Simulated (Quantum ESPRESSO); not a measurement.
# ZnS (Wurtzite-2H): functionals and potentials for phonons, part 2 of 2

How much do the vibrations of ZnS (Wurtzite-2H) move from one level of theory to another?

Quantum ESPRESSO 7.5; DFT LDA, scalar-relativistic, plane waves, PseudoDojo norm-conserving pseudopotentials.

So far. Step 12 (Linear response at Γ, PBE, PseudoDojo NC): The acoustic modes at Γ come out as far as 6.3 cm⁻¹ from zero, where they should vanish, a small numerical error; the Born charges miss their sum rule by 0.12 e, too much: mesh or cutoff is short for the field response. Step 13 (Modes with the sum rule, PBE, PseudoDojo NC): With PBE and PseudoDojo NC the highest optical mode lies at 320 cm⁻¹, -8.2 % from the first level, in a cell 8.8 % larger.

The database entry behind the starting cell has ideal inner coordinates that were not refined, so it need not match the best structure at ambient conditions.

### 16. Modes along a direction of q (0 0 1)

dynmat.in

```
&INPUT
  fildyn = 'g.dyn'
  asr    = 'crystal'
  fileig = 'dynmat.eig'
  q(1)   = 0.0
  q(2)   = 0.0
  q(3)   = 1.0
/
```

Command:

```sh
$ dynmat.x -in dynmat.in > dynmat.out
```

Elapsed: 0.47 s, on 1 thread of Arm Neoverse V1, shared host.

Read from the output:

```yaml
highest_mode_moved_by_the_lo_to_term: 325.8 cm⁻¹
```

Zone-centre frequencies as printed; negative means imaginary. Modes:

```
mode  frequency (cm⁻¹)
   1                 0
   2                 0
   3                 0
   4             69.51
   5             69.51
   6             187.3
   7             261.9
   8             261.9
   9             266.8
  10             266.8
  11               320
  12             325.8
```

The field moves one mode, from 256 to 326 cm⁻¹; the others stay.

### 17. Relaxing the cell and atoms, PBEsol, PseudoDojo NC

The potential files change with the level, under the same file names as before.

This step: DFT PBEsol, scalar-relativistic, plane waves, PseudoDojo norm-conserving pseudopotentials (Quantum ESPRESSO 7.5).

relax.in

```
&CONTROL
  calculation   = 'vc-relax'
  prefix        = 'x'
  outdir        = './tmp'
  pseudo_dir    = './pseudo'
  tprnfor       = .true.
  tstress       = .true.
  forc_conv_thr = 2.0d-05
  etot_conv_thr = 1.0d-07
  nstep         = 40
/
&SYSTEM
  ibrav       = 4
  celldm(1)   = 7.06651802
  celldm(3)   = 1.64272903
  nat         = 4
  ntyp        = 2
  ecutwfc     = 101
  occupations = 'fixed'
  nbnd        = 28
/
&ELECTRONS
  conv_thr         = 1.0d-11
  mixing_beta      = 0.7
  electron_maxstep = 100
/
&IONS
/
&CELL
  press_conv_thr = 0.2
/
ATOMIC_SPECIES
 Zn     65.3800  Zn.upf
 S      32.0600  S.upf
ATOMIC_POSITIONS crystal
 Zn     0.333333333   0.666666667   0.000578261
 Zn     0.666666667   0.333333333   0.500578261
 S      0.333333333   0.666666667   0.374421739
 S      0.666666667   0.333333333   0.874421739
K_POINTS automatic
 6 6 4 0 0 0
```

Command:

```sh
$ OMP_NUM_THREADS=1 mpirun -n 4 pw.x -nk 4 -in relax.in > relax.out
```

Run time: 3.5 min. Hardware: 4 MPI ranks.

The steps of the relaxation:

```
step  energy less that of the first step (eV)  largest force (eV/Å)  pressure (GPa)  volume (Å³)
   1                                   0.0000                0.0032            2.87        74.39
   2                                  -0.0153                0.0015            1.61        75.49
   3                                  -0.0224                0.0052            0.31        76.70
   4                                  -0.0227                0.0052            0.01        77.00
   5                                  -0.0227                0.0045            0.00        77.01
   6                                  -0.0227                0.0032           -0.01        77.02
   7                                  -0.0228                0.0018           -0.01        77.02
   8                                  -0.0228                0.0001           -0.01        77.01
   9                                  -0.0228                0.0003            0.00        77.01
  10                                  -0.0228                0.0003            0.00        77.01
```

```
conventional cell, symmetrised  before  after  change
                         a (Å)   3.739  3.784  +1.2 %
                         b (Å)   3.739  3.784  +1.2 %
                         c (Å)   6.143  6.209  +1.1 %
              volume (Å³/atom)   18.60  19.25  +3.5 %
```

The relaxed structure:

```
CELL_PARAMETERS angstrom
3.78425 0.00000 0.00000
-1.89213 3.27726 0.00000
0.00000 0.00000 6.20947
ATOMIC_POSITIONS crystal
Zn 0.33333 0.66667 0.00040
Zn 0.66667 0.33333 0.50040
S 0.33333 0.66667 0.37460
S 0.66667 0.33333 0.87460
```

Numbers from this step:

| Item | Value |
| --- | --- |
| volume per atom | 19.25 Å³ |
| pressure | -0.002 GPa |
| gap on the k-mesh | 2.151 eV |

The volume changes by +3.5 % from the cell with which this run began.

### 18. Self-consistent run for the response, PBEsol, PseudoDojo NC

scf.in

```
&CONTROL
  calculation = 'scf'
  prefix      = 'x'
  outdir      = './tmp'
  pseudo_dir  = './pseudo'
  tprnfor     = .true.
  tstress     = .true.
/
&SYSTEM
  ibrav       = 4
  celldm(1)   = 7.15120367
  celldm(3)   = 1.64086995
  nat         = 4
  ntyp        = 2
  ecutwfc     = 84.0
  occupations = 'fixed'
  nbnd        = 28
/
&ELECTRONS
  conv_thr         = 1.0d-12
  mixing_beta      = 0.7
  electron_maxstep = 100
/
ATOMIC_SPECIES
 Zn     65.3800  Zn.upf
 S      32.0600  S.upf
ATOMIC_POSITIONS crystal
 Zn     0.333333333   0.666666667   0.000400855
 Zn     0.666666667   0.333333333   0.500400855
 S      0.333333333   0.666666667   0.374599145
 S      0.666666667   0.333333333   0.874599145
K_POINTS automatic
 6 6 4 0 0 0
```

Command:

```sh
$ OMP_NUM_THREADS=1 mpirun -n 4 pw.x -nk 4 -in scf.in > scf.out
```

The job ended after 28 s (4 MPI ranks; 1.9 min of CPU time).

Read from the output:

* pressure: -0.003000 GPa
* gap on the k-mesh: 2.152 eV

### 19. Zone-centre response, PBEsol, PseudoDojo NC

It starts from a fresh copy of the ground state of step 18.

ph.in

```
phonons
&INPUTPH
  prefix = 'x'
  outdir = './tmp'
  fildyn = 'g.dyn'
  tr2_ph = 1.0d-18
  epsil  = .true.
/
0.000000000000 0.000000000000 0.000000000000
```

Command:

```sh
$ OMP_NUM_THREADS=1 mpirun -n 4 ph.x -nk 4 -in ph.in > ph.out
```

The job ended after 25 min (4 MPI ranks; 1.7 h of CPU time).

Numbers from this step:

```yaml
miss_of_the_charge_sum_rule: 0.1433 e
largest_acoustic_frequency_at_the_zone_centre_before_the_sum_rule: 2.31 cm⁻¹
highest_optical_zone_centre_mode_no_lo_to_term: 335.8 cm⁻¹
lowest_optical_zone_centre_mode: 67.13 cm⁻¹
mean_high_frequency_dielectric_constant: 6.306
largest_born_charge_in_size_third_of_the_trace: 1.981 e
```

Born charge (rows field, columns displacement), before the sum rule (e), principal values of the symmetric part by kind of site:

```
atom  atoms with these values    low  middle   high   mean
 Zn1                        2   1.90    1.90   2.00   1.93
  S3                        2  -2.01   -1.97  -1.97  -1.98
```

In full for S3:

```
-1.97  0.00  0.00
 0.00 -1.97  0.00
 0.00  0.00 -2.01
```

The acoustic modes at Γ come out as far as 2.3 cm⁻¹ from zero, where they should vanish, a small numerical error; the Born charges miss their sum rule by 0.14 e, too much: mesh or cutoff is short for the field response.

### 20. Modes with the sum rule, PBEsol, PseudoDojo NC

dynmat.in

```
&INPUT
  fildyn = 'g.dyn'
  asr    = 'crystal'
  fileig = 'dynmat.eig'
  lperm  = .true.
/
```

Command:

```sh
$ dynmat.x -in dynmat.in > dynmat.out
```

Elapsed: 0.46 s, on 1 thread.

Numbers from this step:

```yaml
mean_static_dielectric_constant: 9.226
```

Unit eigenvectors of the mass-weighted matrix after the sum rule; no LO-TO term. Modes at Γ, with each element's share of the kinetic energy:

```
mode  frequency (cm⁻¹)  symmetry  Zn %  S %
   1               0.0  acoustic    67   33
   2               0.0  acoustic    67   33
   3               0.0  acoustic    67   33
   4              67.1        E2    75   25
   5              67.1        E2    75   25
   6             192.9        B1    97    3
   7             276.1        A1    33   67
   8             280.7        E1    33   67
   9             280.7        E1    33   67
  10             285.9        E2    25   75
  11             285.9        E2    25   75
  12             335.8        B1     3   97
```

With PBEsol and PseudoDojo NC the highest optical mode lies at 336 cm⁻¹, -3.6 % from the first level, in a cell 3.5 % larger.

### 21. A frozen mode, PBEsol, PseudoDojo NC

frozen.in

```
&CONTROL
  calculation = 'scf'
  prefix      = 'x'
  outdir      = './tmp'
  pseudo_dir  = './pseudo'
  tprnfor     = .true.
/
&SYSTEM
  ibrav       = 4
  celldm(1)   = 7.15120367
  celldm(3)   = 1.64086995
  nat         = 4
  ntyp        = 2
  ecutwfc     = 84.0
  occupations = 'fixed'
  nbnd        = 28
/
&ELECTRONS
  conv_thr         = 1.0d-11
  mixing_beta      = 0.7
  electron_maxstep = 100
/
ATOMIC_SPECIES
 Zn     65.3800  Zn.upf
 S      32.0600  S.upf
ATOMIC_POSITIONS crystal
 Zn     0.333333333   0.666666667   0.000086480
 Zn     0.666666667   0.333333333   0.500715231
 S      0.333333333   0.666666667   0.377014810
 S      0.666666667   0.333333333   0.872183479
K_POINTS automatic
 6 6 4 0 0 0
```

Command:

```sh
$ OMP_NUM_THREADS=1 mpirun -n 4 pw.x -nk 4 -in frozen.in > frozen.out
```

It took 30 s on 4 MPI ranks; 2 min of CPU time.

Numbers from this step:

| Property | Result |
| --- | --- |
| gap on the k-mesh | 2.150 eV |
| frequency from the forces | 335.9 cm⁻¹ |
| frequency from linear response | 335.8 cm⁻¹ |

The forces give 335.9 cm⁻¹ against 335.8 cm⁻¹ from linear response after the sum rule.

### 22. Check by a frozen phonon, PBEsol, PseudoDojo NC

Changes to frozen.in since step 21:

```diff
@@ -26,6 +26,6 @@
 ATOMIC_POSITIONS crystal
- Zn     0.333333333   0.666666667   0.000086480
- Zn     0.666666667   0.333333333   0.500715231
- S      0.333333333   0.666666667   0.377014810
- S      0.666666667   0.333333333   0.872183479
+ Zn     0.336218287   0.664508988   0.000400855
+ Zn     0.663781713   0.335491012   0.500400855
+ S      0.330936076   0.668460320   0.374599145
+ S      0.669063924   0.331539680   0.874599145
 K_POINTS automatic
```

The job ended after 60 s (4 MPI ranks; 4 min of CPU time).

Numbers from this step:

```
gap on the k-mesh              : 2.145 eV
frequency from the forces      : 67.3 cm⁻¹
frequency from linear response : 67.1 cm⁻¹
```

The forces give 67.3 cm⁻¹ against 67.1 cm⁻¹ from linear response after the sum rule.

### 23. Modes along a direction of q (0 0 1)

dynmat.in

```
&INPUT
  fildyn = 'g.dyn'
  asr    = 'crystal'
  fileig = 'dynmat.eig'
  q(1)   = 0.0
  q(2)   = 0.0
  q(3)   = 1.0
/
```

Command:

```sh
$ dynmat.x -in dynmat.in > dynmat.out
```

The job ended after 0.46 s (1 thread).

Numbers from this step:

| Item | Value |
| --- | --- |
| highest mode moved by the LO-TO term | 338.4 cm⁻¹ |

Zone-centre frequencies as printed; negative means imaginary. Modes:

```
mode  frequency (cm⁻¹)
   1                 0
   2                 0
   3                 0
   4             67.13
   5             67.13
   6             192.9
   7             280.7
   8             280.7
   9             285.9
  10             285.9
  11             335.8
  12             338.4
```

The field moves one mode, from 276 to 338 cm⁻¹; the others stay.

### 24. All levels side by side

Crystal sum rule. Levels:

```
functional                  potentials  ecutwfc (Ry)  k mesh  volume (Å³/atom)  pressure (GPa)  gap (eV)  optical mode 1 (cm⁻¹)  optical mode 2 (cm⁻¹)  optical mode 3 (cm⁻¹)  optical mode 4 (cm⁻¹)  optical mode 5 (cm⁻¹)  optical mode 6 (cm⁻¹)  optical mode 7 (cm⁻¹)  optical mode 8 (cm⁻¹)  optical mode 9 (cm⁻¹)  mean ε∞  CPU time (s)
       LDA  PseudoDojo norm-conserving            84   6x6x4              18.6               0     2.188                  68.13                  68.13                  198.7                  289.8                  293.7                  293.7                  298.8                  298.8                  348.5    6.419          6000
       PBE  PseudoDojo norm-conserving            84   6x6x4             20.24               0      2.07                  69.51                  69.51                  187.3                  256.5                  261.9                  261.9                  266.8                  266.8                    320    6.138          6362
    PBEsol  PseudoDojo norm-conserving            84   6x6x4             19.25               0     2.152                  67.13                  67.13                  192.9                  276.1                  280.7                  280.7                  285.9                  285.9                  335.8    6.306          6179
```

### 25. What came out

```yaml
space_group_after_relaxation: P6_3mc
volume_per_atom: 18.6 Å³
gap_on_the_k_mesh: 2.19 eV
highest_optical_zone_centre_mode_no_lo_to_term: 348.5 cm⁻¹
lowest_optical_zone_centre_mode: 68.1 cm⁻¹
highest_mode_moved_by_the_lo_to_term_probably_not_converged_in_the_k_mesh: 348.0 cm⁻¹
mean_high_frequency_dielectric_constant_probably_not_converged_in_the_k_mesh: 6.42
largest_born_charge_in_size_third_of_the_trace_probably_not_converged_in_the_k_mesh: 1.94 e
mean_static_dielectric_constant_probably_not_converged_in_the_k_mesh: 9.04
imaginary_optical_modes_at_the_zone_centre_first_level_no_q_mesh_in_this_session: none
highest_listed_optical_mode_lda_with_pseudodojo_nc: 348.5 cm⁻¹
highest_listed_optical_mode_pbe_with_pseudodojo_nc: 320.0 cm⁻¹
highest_listed_optical_mode_pbesol_with_pseudodojo_nc: 335.8 cm⁻¹
```

**Reading.** Counted from their means, the levels span 8.5 % in volume and 8.5 % in the highest listed mode. Levels with a larger cell give a softer mode. At the LDA level the optical modes of ZnS (Wurtzite-2H) at the zone centre (no LO-TO term) run from 68 to 348 cm⁻¹. Along the directions run, the highest mode that the macroscopic field moves lies at 348 cm⁻¹. Lattice motion raises the mean dielectric constant from 6.419 to 9.042. The Born charges miss their sum rule by 0.16 e, a sign that the k mesh or the cutoff is short for the field response. ε∞, the Born charges and what follows from them are probably not converged in the k mesh. Of the 9 optical modes, 4 are Raman active alone, 2 are silent and 3 are both infrared and Raman active. These are harmonic frequencies at zero temperature: anharmonic shifts and linewidths and thermal expansion are left out.

[Host names and launcher messages were left out of these logs when they were recorded.]

[Logs are printed without paths, hosts, clocks, repeated set-up lines and the standing remarks that a program may print on its own settings, such as how far it seeks lower states.]

[Hosts, paths, dates, database ids (printed as entryN), source tags and the programs' standing remarks are cut or masked in the printed files.]
